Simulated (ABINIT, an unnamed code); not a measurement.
# Do two plane-wave codes agree on YOF (P4/nmm)?, part 2 of 2

Aim: repeat a many-body step on YOF (P4/nmm) in a second program.

ABINIT 10.8.3 and the unnamed code; LDA and many-body steps on it, plane waves. Known limits of the many-body steps: not at the basis limit; no spin-orbit coupling; coarse k mesh.

So far. Step 3 (Screening, 4×4×2 mesh, 121 bands, screening to 141.5 eV): Local fields lower ε∞ by 10 %. On a Γ-centred mesh this coarse the value itself is usually too large, while a short band sum pulls it down. Step 4 (ABINIT, norm-conserving, Godby-Needs plasmon pole): The gap on the mesh goes from 4.82 eV to 6.64 eV, a correction of +1.82 eV.

### Step 6. ABINIT, norm-conserving, contour deformation

This step: G0W0 on LDA, plane waves, norm-conserving pseudopotentials.

run.abi reads:

```
acell 3*1.0 Angstrom
rprim 
  3.832268950000 0.000000000000 0.000000000000
  0.000000000000 3.832268950000 0.000000000000
  0.000000000000 0.000000000000 5.446658780000
ntypat 3
znucl 39 8 9
natom 6
typat 1 1 2 2 3 3
xred 
  0.500000000000 0.000000000000 0.711475520000
  0.000000000000 0.500000000000 0.288524480000
  0.000000000000 0.000000000000 0.500000000000
  0.500000000000 0.500000000000 0.500000000000
  0.500000000000 0.500000000000 0.000000000000
  0.000000000000 0.000000000000 0.000000000000
pp_dirpath "pseudos"
pseudos "Y.upf, O.upf, F.upf"
ecut 36
ngkpt 4 4 2
nshiftk 1
shiftk 0 0 0
kptopt 1
chksymbreak 0
istwfk *1
occopt 1
irdwfk 1
optdriver 4
nband 121
gwcalctyp 2
ecutsigx 36
symsigma 1
nkptgw 2
kptgw 
  0.2500000000 0.2500000000 0.5000000000
  0.0000000000 0.0000000000 0.0000000000
bdgw 
  23 26
  23 26
ecuteps 5.2
irdscr 1
indata_prefix "in"
outdata_prefix "out"
tmpdata_prefix "tmp"
```

Launch:

```sh
> OMP_NUM_THREADS=1 mpirun -n 4 abinit run.abi > log
```

Numbers of over 12 decimals in the logs are rounded to 6 here.

Log:

```text
.Version 10.8.3 of ABINIT. v10.8.2 released Aug 2026.

 Symmetries : space group P4/n m m (#129); Bravais tP (primitive tetrag.)
[... echo of the input left out ...]
== DATASET  1 ==================================================================
-   mpi_nproc: 4, omp_nthreads: 1 (-1 if OMP is not activated)

--- !DatasetInfo
iteration_state: {dtset: 1, }
dimensions: {natom: 6, nkpt: 12, mband: 121, nsppol: 1, nspinor: 1, nspden: 1, mpw: 5612, }
cutoff_energies: {ecut:  36.0, pawecutdg:  -1.0, }
electrons: {nelect:   4.80000000E+01, charge:   0.00000000E+00, occopt:   1.00000000E+00, tsmear:   1.00000000E-02, }

 SIGMA: Calculation of the GW corrections

 Based on a program developped by R.W. Godby, V. Olevano, G. Onida, and L. Reining.
 Incorporated in ABINIT by V. Olevano, G.-M. Rignanese, and M. Torrent.
.Using double precision arithmetic ; gwpc =  8

[... cell and pseudopotentials left out ...]
--------------------------------------------------------------------------------

 ==== K-mesh for the wavefunctions ====
 Number of points in the irreducible wedge :    12
[... list of points left out ...]
 Together with 16 symmetry operations and time-reversal symmetry
 yields    32 points in the full Brillouin Zone.

 ==== Q-mesh for screening function ====
 Number of points in the irreducible wedge :    12
[... list of points left out ...]
 Together with 16 symmetry operations and time-reversal symmetry
 yields    32 points in the full Brillouin Zone.

 vcoul_init : cutoff-mode = AUXILIARY_FUNCTION
 q-points for optical limit:   1
     1)      0.000010    0.000020    0.000030
 setmesh: FFT mesh size selected  =    40x   40x   60
          total number of points  =        96000

 Number of electrons calculated from density =   48.0000; Expected =   48.0000
[...]
number of omega for Sigma on real axis              0
 max omega for Sigma on real axis  [eV]           0.00
 zcut for avoiding poles [eV]                     0.10

 EPSILON^-1 parameters (SCR file):
 dimension of the eps^-1 matrix on file            319
 dimension of the eps^-1 matrix used               319
 number of plane-waves for wavefunctions          5511
 number of bands                                   121
 number of q-points in IBZ                          12
 number of frequencies                              24
 number of real frequencies                         16
 number of imag frequencies                          8

 matrix elements of self-energy operator (all in [eV])

 Perturbative Calculation

--- !SelfEnergy_ee
iteration_state: {dtset: 1, }
kpoint     : [   0.250,    0.250,    0.500, ]
spin       : 1
KS_gap     :    5.391
QP_gap     :    7.655
Delta_QP_KS:    2.264
data: !SigmaeeData |
     Band     E0 <VxcDFT>   SigX SigC(E0)      Z dSigC/dE  Sig(E)    E-E0       E
       23   3.641 -18.933 -24.535   4.656   0.769  -0.300 -19.660  -0.728   2.913
       23   0.000   0.000   0.000   0.005   0.000   0.000   0.004   0.004   0.004
       24   5.082 -19.753 -24.953   4.488   0.772  -0.296 -20.303  -0.550   4.532
[...]
--- !SelfEnergy_ee
iteration_state: {dtset: 1, }
kpoint     : [   0.000,    0.000,    0.000, ]
spin       : 1
KS_gap     :    5.073
QP_gap     :    6.916
Delta_QP_KS:    1.843
data: !SigmaeeData |
     Band     E0 <VxcDFT>   SigX SigC(E0)      Z dSigC/dE  Sig(E)    E-E0       E
[...]
26  10.613 -13.462  -7.976  -3.391   0.828  -0.208 -11.728   1.734  12.347
       26   0.000   0.000   0.000  -0.000   0.000   0.000  -0.000  -0.000  -0.000

== END DATASET(S) ==============================================================
================================================================================

 -outvars: echo values of variables after computation  --------
           etotal      0.0000000000E+00
            nband         121
             nkpt          12
          spgroup         129
 [... the other variables as echoed above ...]

 Calculation completed.
```

This step gave:

- G0W0 gap on the points computed: 6.654 eV
- starting gap on the mesh: 4.823 eV
- k of the valence top: 0.25, 0.25, 0.5
- k of the conduction bottom: 0, 0, 0
- Z at the valence top: 0.772
- Z at the conduction bottom: 0.854
- least direct G0W0 gap on the computed points: 6.916 eV

Against G0W0 in ABINIT (4×4×2 mesh, 121 bands, screening to 141.5 eV, Godby-Needs plasmon pole), the gap moves by +0.014 eV.

### Step 7. The unnamed code, norm-conserving, Godby-Needs plasmon pole

This step: unnamed code; G0W0 on LDA, plane waves, norm-conserving pseudopotentials.

Now the one-shot GW correction: screening in the RPA, then the self-energy of the levels asked for.

input.yaml reads:

```yaml
crystal:
  lattice:
    - [3.83226895, 0.0, 0.0]
    - [0.0, 3.83226895, 0.0]
    - [0.0, 0.0, 5.44665878]
  atoms:
    - { symbol: "Y", position: [0.5, 0.0, 0.71147552] }
    - { symbol: "Y", position: [0.0, 0.5, 0.28852448] }
    - { symbol: O, position: [0.0, 0.0, 0.5] }
    - { symbol: O, position: [0.5, 0.5, 0.5] }
    - { symbol: F, position: [0.5, 0.5, 0.0] }
    - { symbol: F, position: [0.0, 0.0, 0.0] }
kpoints:
  mp_grid: { grid: [4, 4, 2] }
hamiltonian:
  xc: lda
  pseudopotentials: { kind: nc, accuracy: standard }
scf:
  occupations: { method: fixed }
gw:
  n_empty_bands: 97
  ecut_chi: 141.5
  qp_bands: [v2, c2]
  qp_kpoints: [[0.25, 0.25, 0.5], [0.0, 0.0, 0.0]]
  screening: { model: godby_needs }
  pair_densities: pseudo
  plasmon_pole_fit_frequency: 28.7645
basis:
  ecutwfc: 979.61
```

Launch:

```sh
> dft run input.yaml --threads 4 --pin off --max-ram 14745MiB --backend cpu --events-out ev --progress --plain --runs-dir out
```

Log:

```text
Warning: basis.ecutwfc = 979.61 eV is below the records' recommended 1142.878222 eV, and the density's cutoff is lower with it unless basis.ecutrho_ratio is high enough to keep the records' density cutoff: compare with a run at a higher cutoff
Engine: dft, x86_64-unknown-linux-gnu
Pseudopotentials: kind: nc
Pseudopotential: Y, nc, valence charge 11, recommended cutoff 979.609905 eV (normal), Y.nc.paw (PseudoDojo's, or run here from an input of PseudoDojo's; its table is named by hamiltonian.pseudopotentials.accuracy)
Pseudopotential: O, nc, valence charge 6, recommended cutoff 1142.878222 eV (normal), O.nc.paw (PseudoDojo's, or run here from an input of PseudoDojo's; its table is named by hamiltonian.pseudopotentials.accuracy)
Pseudopotential: F, nc, valence charge 7, recommended cutoff 1142.878222 eV (normal), F.nc.paw (PseudoDojo's, or run here from an input of PseudoDojo's; its table is named by hamiltonian.pseudopotentials.accuracy)
Functional definition: SPW92
  exchange = slater_x
  correlation = pw_c
Crystal: 6 atoms, lattice volume = 79.991 Å³
Basis set: ecut = 979.61 eV, 5511 PW (Γ)
Bands: 30, of which v1, the nominal top of the filled ones, is band 24 counted from 1 (23 counted from 0)
Symmetry: 16 space group operations
Space group: P4/nmm (ITA 129), of the structure as read, at distance tolerance 4.3e-5 Å
k-points: 12 of 32
Non-local potential: Y, projectors of the file, l = 0: 2, l = 1: 2, l = 2: 2
Non-local potential: O, projectors of the file, l = 0: 2, l = 1: 2, l = 2: 1
Non-local potential: F, projectors of the file, l = 0: 2, l = 1: 2, l = 2: 1
Initial density: superposition of atomic densities (chi_scale 0.1, normalization cell, long waves kept (reshape's long-wave potential 0.13 eV rms))
Initial wavefunctions: pseudopotential atomic-orbital guess
Functional: x = slater, c = lda
SCF iter   1: F=—  HF=-4485.298252 eV  |F-HF|=—  |Δ(HF+E_count)|=         —  Δρ=2.16e-1  dr2=4.78e1  ethr=3.10e-3  ⟨swp⟩=5.9  Hψ=1360  notcnv=0  defer=39
preconditioner: auto → Resta (q_TF=auto, 2.506 Å⁻¹)  ε∞=4.1  [insulator: Δε(μ)=0.818 eV  Ē_g=15.753 eV  n_scr=20 (ndim 8)  ℏωp=27.5 eV  f_vac=0.000  ε∞_Penn≈4.1]
SCF iter   2: F=—  HF=-4476.477192 eV  |F-HF|=—  |Δ(HF+E_count)|=    8.82e0  Δρ=9.98e-2  dr2=5.02e0  ethr=3.10e-3  ⟨swp⟩=4.1  Hψ=1028  notcnv=0  defer=41
SCF iter   3: F=—  HF=-4475.083554 eV  |F-HF|=—  |Δ(HF+E_count)|=    1.39e0  Δρ=3.06e-2  dr2=1.37e0  ethr=3.10e-3  ⟨swp⟩=2.1  Hψ=743  notcnv=0  defer=44
SCF iter   4: F=—  HF=-4474.502172 eV  |F-HF|=—  |Δ(HF+E_count)|=   5.81e-1  Δρ=1.03e-2  dr2=2.27e-1  ethr=2.86e-3  ⟨swp⟩=3.0  Hψ=669  notcnv=0  defer=41
SCF iter   5: F=—  HF=-4474.420789 eV  |F-HF|=—  |Δ(HF+E_count)|=   8.14e-2  Δρ=3.04e-3  dr2=1.31e-2  ethr=4.72e-4  ⟨swp⟩=3.9  Hψ=640  notcnv=0  defer=48
SCF iter   6: F=—  HF=-4474.418128 eV  |F-HF|=—  |Δ(HF+E_count)|=   2.66e-3  Δρ=3.06e-3  dr2=5.43e-3  ethr=2.73e-5  ⟨swp⟩=3.2  Hψ=651  notcnv=0  defer=48
SCF iter   7: F=—  HF=-4474.416792 eV  |F-HF|=—  |Δ(HF+E_count)|=   1.34e-3  Δρ=3.84e-4  dr2=4.88e-5  ethr=1.13e-5  ⟨swp⟩=2.0  Hψ=532  notcnv=0  defer=48
SCF iter   8: F=—  HF=-4474.416811 eV  |F-HF|=—  |Δ(HF+E_count)|=   1.87e-5  Δρ=1.02e-4  dr2=7.06e-6  ethr=1.02e-7  ⟨swp⟩=2.0  Hψ=606  notcnv=0  defer=48
SCF iter   9: F=—  HF=-4474.416813 eV  |F-HF|=—  |Δ(HF+E_count)|=   2.01e-6  Δρ=2.03e-5  dr2=2.39e-7  ethr=1.47e-8  ⟨swp⟩=2.3  Hψ=531  notcnv=0  defer=48
SCF iter  10: F=-4474.416813 eV  HF=-4474.416813 eV  |F-HF|=3.20e-9  |Δ(HF+E_count)|=   6.25e-8  Δρ=3.92e-6  dr2=1.18e-8  ethr=2.08e-10  ⟨swp⟩=11.7  Hψ=1688  notcnv=0
SCF 1 converged in 10 iterations: F = -4474.416813 eV  dr2 = 1.18e-8
NSCF: frozen V_eff on 12 k-points
G₀W₀ screening: q 1/12
[... further progress lines ...]
SCF converged after 10 iterations
Free energy (F): -4474.416813 eV
Harris-Foulkes:  -4474.416813 eV  (|F-HF|=3.20e-9)
Internal energy: -4474.416813 eV  (E = F + TS)
E sigma→0 (E₀):  -4474.416813 eV
Fermi energy:    8.078815 eV
--- Per-component energies (eV) ---
  E_band       = -221.631839
  E_kinetic    = 2111.732881
  E_local      = -3144.136673  (includes V_loc(G=0)·N_el)
  E_nonlocal   = -63.034436
  E_hartree    = 925.440074
  E_xc         = -955.025411
  E_vxc        = -977.073899  (∫ρ·V_xc dr)
  E_ewald      = -3349.393248
  E_smearing   = -0.000000  (= −TS)
  E_closure    = -0.000000  (closes the sum)
  Σ components = -4474.416813   (vs F -4474.416813, Δ=0.00e0)
--- Band table (eV; the first three rows and the last of 12) ---
  k-point 0: bands = [... 20 lower, 6.5295, 7.0876, 7.8284, 7.8284, 12.9007, 13.6091, 13.7151, 14.1619, ... 2 higher]
  k-point 1: bands = [... 20 lower, 5.8577, 6.0727, 7.9479, 7.9479, 13.6192, 13.9897, 14.1208, 14.9750, ... 2 higher]
  k-point 2: bands = [... 20 lower, 6.8258, 6.9900, 7.2215, 7.6159, 13.6001, 13.7302, 14.1267, 14.4589, ... 2 higher]
  k-point 11: bands = [... 20 lower, 7.2955, 7.2955, 7.7269, 7.7269, 13.5248, 13.5248, 14.7990, 14.7990, ... 2 higher]
--- G₀W₀: ω_p = 28.7645 eV, 32 q-points, 97 empty bands' worth ---
  eigenvalues of the whole cell's RPA ε∞ on this k-mesh (on a slab, of 1 + 4πα/V) = 3.0505, 3.4871, 3.4871; static W/v taken at q = 0 is 0.304351
  GN-PPA: 902214/2995581 pairs with Re ω̃² < 0 across q-mesh
  bands read: the sum over 121 bands ends inside a degenerate multiplet in 7 slots, whose members it reads at an even weight; the widest, k=1: bands 121 to 122 (counted from 1) at 1/2 each
    ik  band        ε_KS         Σx   Σc(E_QP)       V_xc       Z   E_QP_lin       E_QP  E_QP is
     0    23      7.8284   -24.5829     4.6543   -19.2837  0.7957     7.1810     7.1834  root
     0    24      7.8284   -24.5829     4.6543   -19.2837  0.7957     7.1810     7.1834  root
     0    25     12.9007    -5.7063    -3.7931   -10.7169  0.8630    14.1243    14.1183  root
     0    26     13.6091    -7.9785    -3.7781   -13.4630  0.8445    15.3276    15.3155  root
     7    23      6.6380   -24.6891     4.9192   -18.9328  0.7940     5.8010     5.8009  root
     7    24      8.0788   -25.1059     4.7272   -19.7527  0.7947     7.4506     7.4528  root
     7    25     13.4686    -6.9835    -3.9706   -12.6227  0.8527    15.1486    15.1373  root
     7    26     14.1198    -7.7273    -4.1490   -13.7399  0.8458    15.9987    15.9834  root
```

Wall time 13 s (4 threads); peak memory 0.74 GiB; 44 s of CPU time.

The column dr2 measures how far the density is from self-consistency, as an energy; F and HF (Harris–Foulkes) agree once it is small.

Numbers from this step:

- G0W0 gap on the points computed: 6.665 eV
- starting gap on the mesh: 4.822 eV
- Z at the valence top: 0.7947
- Z at the conduction bottom: 0.8630
- k of the valence top: 0.25, 0.25, -0.5
- k of the conduction bottom: 0, 0, 0
- gap by the linearised equation: 6.674 eV

Against G0W0 in ABINIT (4×4×2 mesh, 121 bands, screening to 141.5 eV, Godby-Needs plasmon pole), the gap moves by +0.025 eV.

### Step 8. The unnamed code, PAW, contour deformation

This step: G0W0 on LDA, plane waves, PAW.

Edit input.yaml of step 7 so:

```diff
@@ -16,3 +16,2 @@
   xc: lda
-  pseudopotentials: { kind: nc, accuracy: standard }
 scf:
@@ -24,6 +23,2 @@
   qp_kpoints: [[0.25, 0.25, 0.5], [0.0, 0.0, 0.0]]
-  screening: { model: godby_needs }
-  pair_densities: pseudo
-  plasmon_pole_fit_frequency: 28.7645
-basis:
-  ecutwfc: 979.61
+  screening: { model: contour_deformation }
```

Log:

```text
[...]
Crystal: 6 atoms, lattice volume = 79.991 Å³
Basis set: ecut = 420 eV, 1539 PW (Γ)
Bands: 30, of which v1, the nominal top of the filled ones, is band 24 counted from 1 (23 counted from 0)
Symmetry: 16 space group operations
[...]
k-points: 12 of 32
[...]
SCF iter   1: F=—  HF=-10202.456194 eV  |F-HF|=—  |Δ(HF+E_count)|=         —  Δρ=1.90e-2  dr2=2.38e-1  ethr=1.77e-3  ⟨swp⟩=4.4  Hψ=1313  notcnv=0  defer=39
[...]
SCF iter   7: F=-10202.394520 eV  HF=-10202.394520 eV  |F-HF|=1.74e-8  |Δ(HF+E_count)|=   1.60e-7  Δρ=6.53e-6  dr2=2.92e-8  ethr=2.08e-10  ⟨swp⟩=7.2  Hψ=1313  notcnv=0
SCF 1 converged in 7 iterations: F = -10202.394520 eV  dr2 = 2.92e-8
[...]
NSCF: frozen V_eff on 12 k-points
G₀W₀ screening: q 1/12
[... further progress lines ...]
SCF converged after 7 iterations
Free energy (F): -10202.394520 eV
[...]
Internal energy: -10202.394520 eV  (E = F + TS)
E sigma→0 (E₀):  -10202.394520 eV
Fermi energy:    7.922270 eV
[...]
--- Band table (eV; the first three rows and the last of 12) ---
  k-point 0: bands = [... 20 lower, 6.3712, 6.9293, 7.6700, 7.6700, 12.7265, 13.4445, 13.5458, 13.9903, ... 2 higher]
  k-point 1: bands = [... 20 lower, 5.7005, 5.9093, 7.7906, 7.7906, 13.4492, 13.8200, 13.9533, 14.8144, ... 2 higher]
  k-point 2: bands = [... 20 lower, 6.6674, 6.8310, 7.0616, 7.4572, 13.4345, 13.5624, 13.9594, 14.2876, ... 2 higher]
  k-point 11: bands = [... 20 lower, 7.1344, 7.1344, 7.5679, 7.5679, 13.3592, 13.3592, 14.6310, 14.6310, ... 2 higher]
--- G₀W₀: contour deformation, 5 samples at zero and on the imaginary axis and 1 off it, 32 q-points, 97 empty bands' worth ---
[...]
0    23      7.6700   -25.5080     4.5772   -20.5289  0.7693     7.2664     7.2682  root
     0    24      7.6700   -25.5080     4.5772   -20.5289  0.7693     7.2664     7.2682  root
     0    25     12.7265    -6.8388    -3.7996   -11.9930  0.8518    14.0943    14.0810  root
     0    26     13.4445    -9.2157    -3.9124   -14.9302  0.8238    15.2768    15.2465  root
     7    23      6.4781   -25.7601     4.8954   -20.3037  0.7620     5.9128     5.9170  root
     7    24      7.9223   -26.1142     4.6424   -21.0960  0.7693     7.5449     7.5464  root
     7    25     13.2994    -8.2824    -4.0846   -14.1363  0.8346    15.0966    15.0687  root
     7    26     13.9527    -9.2479    -4.3217   -15.5159  0.8225    15.9387    15.8990  root
```

The job ended after 9.5 s (4 threads; peak memory 0.49 GiB; 31 s of CPU time).

This step gave:

| Property | Result |
| --- | --- |
| G0W0 gap on the points computed | 6.535 eV |
| starting gap on the mesh | 4.804 eV |
| Z at the valence top | 0.7693 |
| Z at the conduction bottom | 0.8518 |
| k of the valence top | 0.25, 0.25, -0.5 |
| k of the conduction bottom | 0, 0, 0 |
| gap by the linearised equation | 6.549 eV |

Against G0W0 in ABINIT (4×4×2 mesh, 121 bands, screening to 141.5 eV, contour deformation), the gap moves by −0.119 eV.

### Step 9. The unnamed code, norm-conserving, contour deformation

This step: G0W0 on LDA, plane waves, norm-conserving pseudopotentials.

Edit input.yaml of step 8 so:

```diff
@@ -16,2 +16,3 @@
   xc: lda
+  pseudopotentials: { kind: nc, accuracy: standard }
 scf:
@@ -24 +25,4 @@
   screening: { model: contour_deformation }
+  pair_densities: pseudo
+basis:
+  ecutwfc: 979.61
```

Log:

```text
[...]
Crystal: 6 atoms, lattice volume = 79.991 Å³
Basis set: ecut = 979.61 eV, 5511 PW (Γ)
Bands: 30, of which v1, the nominal top of the filled ones, is band 24 counted from 1 (23 counted from 0)
Symmetry: 16 space group operations
[...]
k-points: 12 of 32
[...]
0    25     12.9007    -5.7063    -3.7873   -10.7169  0.8515    14.1347    14.1240  root
     0    26     13.6091    -7.9785    -3.8273   -13.4630  0.8246    15.2914    15.2662  root
     7    23      6.6380   -24.6891     4.9654   -18.9328  0.7628     5.8384     5.8471  root
     7    24      8.0788   -25.1059     4.7254   -19.7527  0.7701     7.4467     7.4511  root
     7    25     13.4686    -6.9835    -3.9988   -12.6227  0.8351    15.1326    15.1090  root
     7    26     14.1198    -7.7273    -4.2118   -13.7399  0.8232    15.9541    15.9206  root
[key lines of the parts left out:]
SCF converged after 10 iterations
Free energy (F): -4474.416813 eV
Fermi energy:    8.078815 eV
```

The job ended after 11 s (4 threads; peak memory 0.74 GiB).

Numbers from this step:

| Quantity | Value |
| --- | --- |
| G0W0 gap on the points computed | 6.673 eV |
| starting gap on the mesh | 4.822 eV |
| k of the valence top | 0.25, 0.25, -0.5 |
| k of the conduction bottom | 0, 0, 0 |
| gap by the linearised equation | 6.688 eV |

Against G0W0 in ABINIT (4×4×2 mesh, 121 bands, screening to 141.5 eV, contour deformation), the gap moves by +0.019 eV.

### Step 10. The runs together

Times are wall times on the hardware named with each run, good to a factor of about two. A run's time includes the screening step that it read.

```csv
run,mesh,bands,screening cutoff (eV),DFT gap (eV),gap on the mesh (eV),direct (eV),ε∞ used,time
"ABINIT, norm-conserving, Godby-Needs plasmon pole",4×4×2,121,141.5,4.823,6.640,6.910,3.28,-
"ABINIT, norm-conserving, contour deformation",4×4×2,121,141.5,4.823,6.654,6.916,3.28,-
"unnamed code, norm-conserving, Godby-Needs plasmon pole",4×4×2,121,141.5,4.822,6.665,-,3.34,13 s
"unnamed code, PAW, contour deformation",4×4×2,121,141.5,4.804,6.535,-,3.35,9.5 s
"unnamed code, norm-conserving, contour deformation",4×4×2,121,141.5,4.822,6.673,-,3.34,11 s
```

### Step 11. Results

| Property | Result |
| --- | --- |
| ABINIT, norm-conserving, Godby-Needs plasmon pole | 6.640 eV |
| ABINIT, norm-conserving, contour deformation | 6.654 eV |
| unnamed code, norm-conserving, Godby-Needs plasmon pole | 6.665 eV |
| unnamed code, PAW, contour deformation | 6.535 eV |
| unnamed code, norm-conserving, contour deformation | 6.673 eV |
| known limits | not at the basis limit; no spin-orbit coupling; coarse k mesh |

unnamed code, norm-conserving, Godby-Needs plasmon pole lies +0.025 eV from ABINIT, norm-conserving, Godby-Needs plasmon pole; the starts differ by −0.001 eV and the shifts by +0.026 eV. The unnamed code solves the quasiparticle equation for its root while ABINIT linearises it; linearised, the unnamed code gives 6.674 eV, +0.034 eV from ABINIT. The unnamed code, PAW, contour deformation lies −0.119 eV from ABINIT, norm-conserving, contour deformation; the starts differ by −0.018 eV and the shifts by −0.101 eV. The unnamed code solves the quasiparticle equation for its root while ABINIT linearises it; linearised, the unnamed code gives 6.549 eV, −0.105 eV from ABINIT. The unnamed code, norm-conserving, contour deformation lies +0.019 eV from ABINIT, norm-conserving, contour deformation; the starts differ by −0.001 eV and the shifts by +0.020 eV. The unnamed code solves the quasiparticle equation for its root while ABINIT linearises it; linearised, the unnamed code gives 6.688 eV, +0.034 eV from ABINIT. Rows with PAW differ in potentials and in the treatment of core-valence exchange; only pairs with norm-conserving files and the same frequency model test the programs themselves. The unnamed code builds its density on the GW mesh itself and its time holds the whole chain; ABINIT read a density from a denser mesh. Bands and cutoff are finite, so the gap is not at the basis limit. The miss can reach some tenths of an eV and take either sign; the mesh is an error of its own. In the G0W0 runs levels were corrected at 2 k points alone, so a gap called «on the mesh» is the least over those, and an edge elsewhere would be missed. The 4×4×2 mesh is coarse for this cell (its supercell is 11 Å along the shortest edge). The RPA ε∞ on it, from the LDA start, is 3.05 and 3.49; such meshes misread the long-range screening, most where the gap is narrow. The many-body steps are scalar-relativistic: spin-orbit coupling is not in them.

[Paths, hosts, dates, memory and timing lines, banners, echoed tables and standing remarks are left out of the program output.]

[Logs are printed without paths, hosts, clocks, repeated set-up lines and the standing remarks that a program may print on its own settings, such as how far it seeks lower states.]

[Runs of the session that timed out or met a known fault of the program may be left out.]

[Hosts, paths, dates, database ids (printed as entryN), source tags and the programs' standing remarks are cut or masked in the printed files.]

[G0W0 gaps are taken among the corrected bands and points alone; a level outside them can change the order at an edge.]

[Where the unnamed code stands beside ABINIT at settings called matched, ABINIT's density can come from a denser mesh and the files from another edition; pairs whose starting gaps differed by over 0.03 eV were left out, so agreement reads better than it is.]
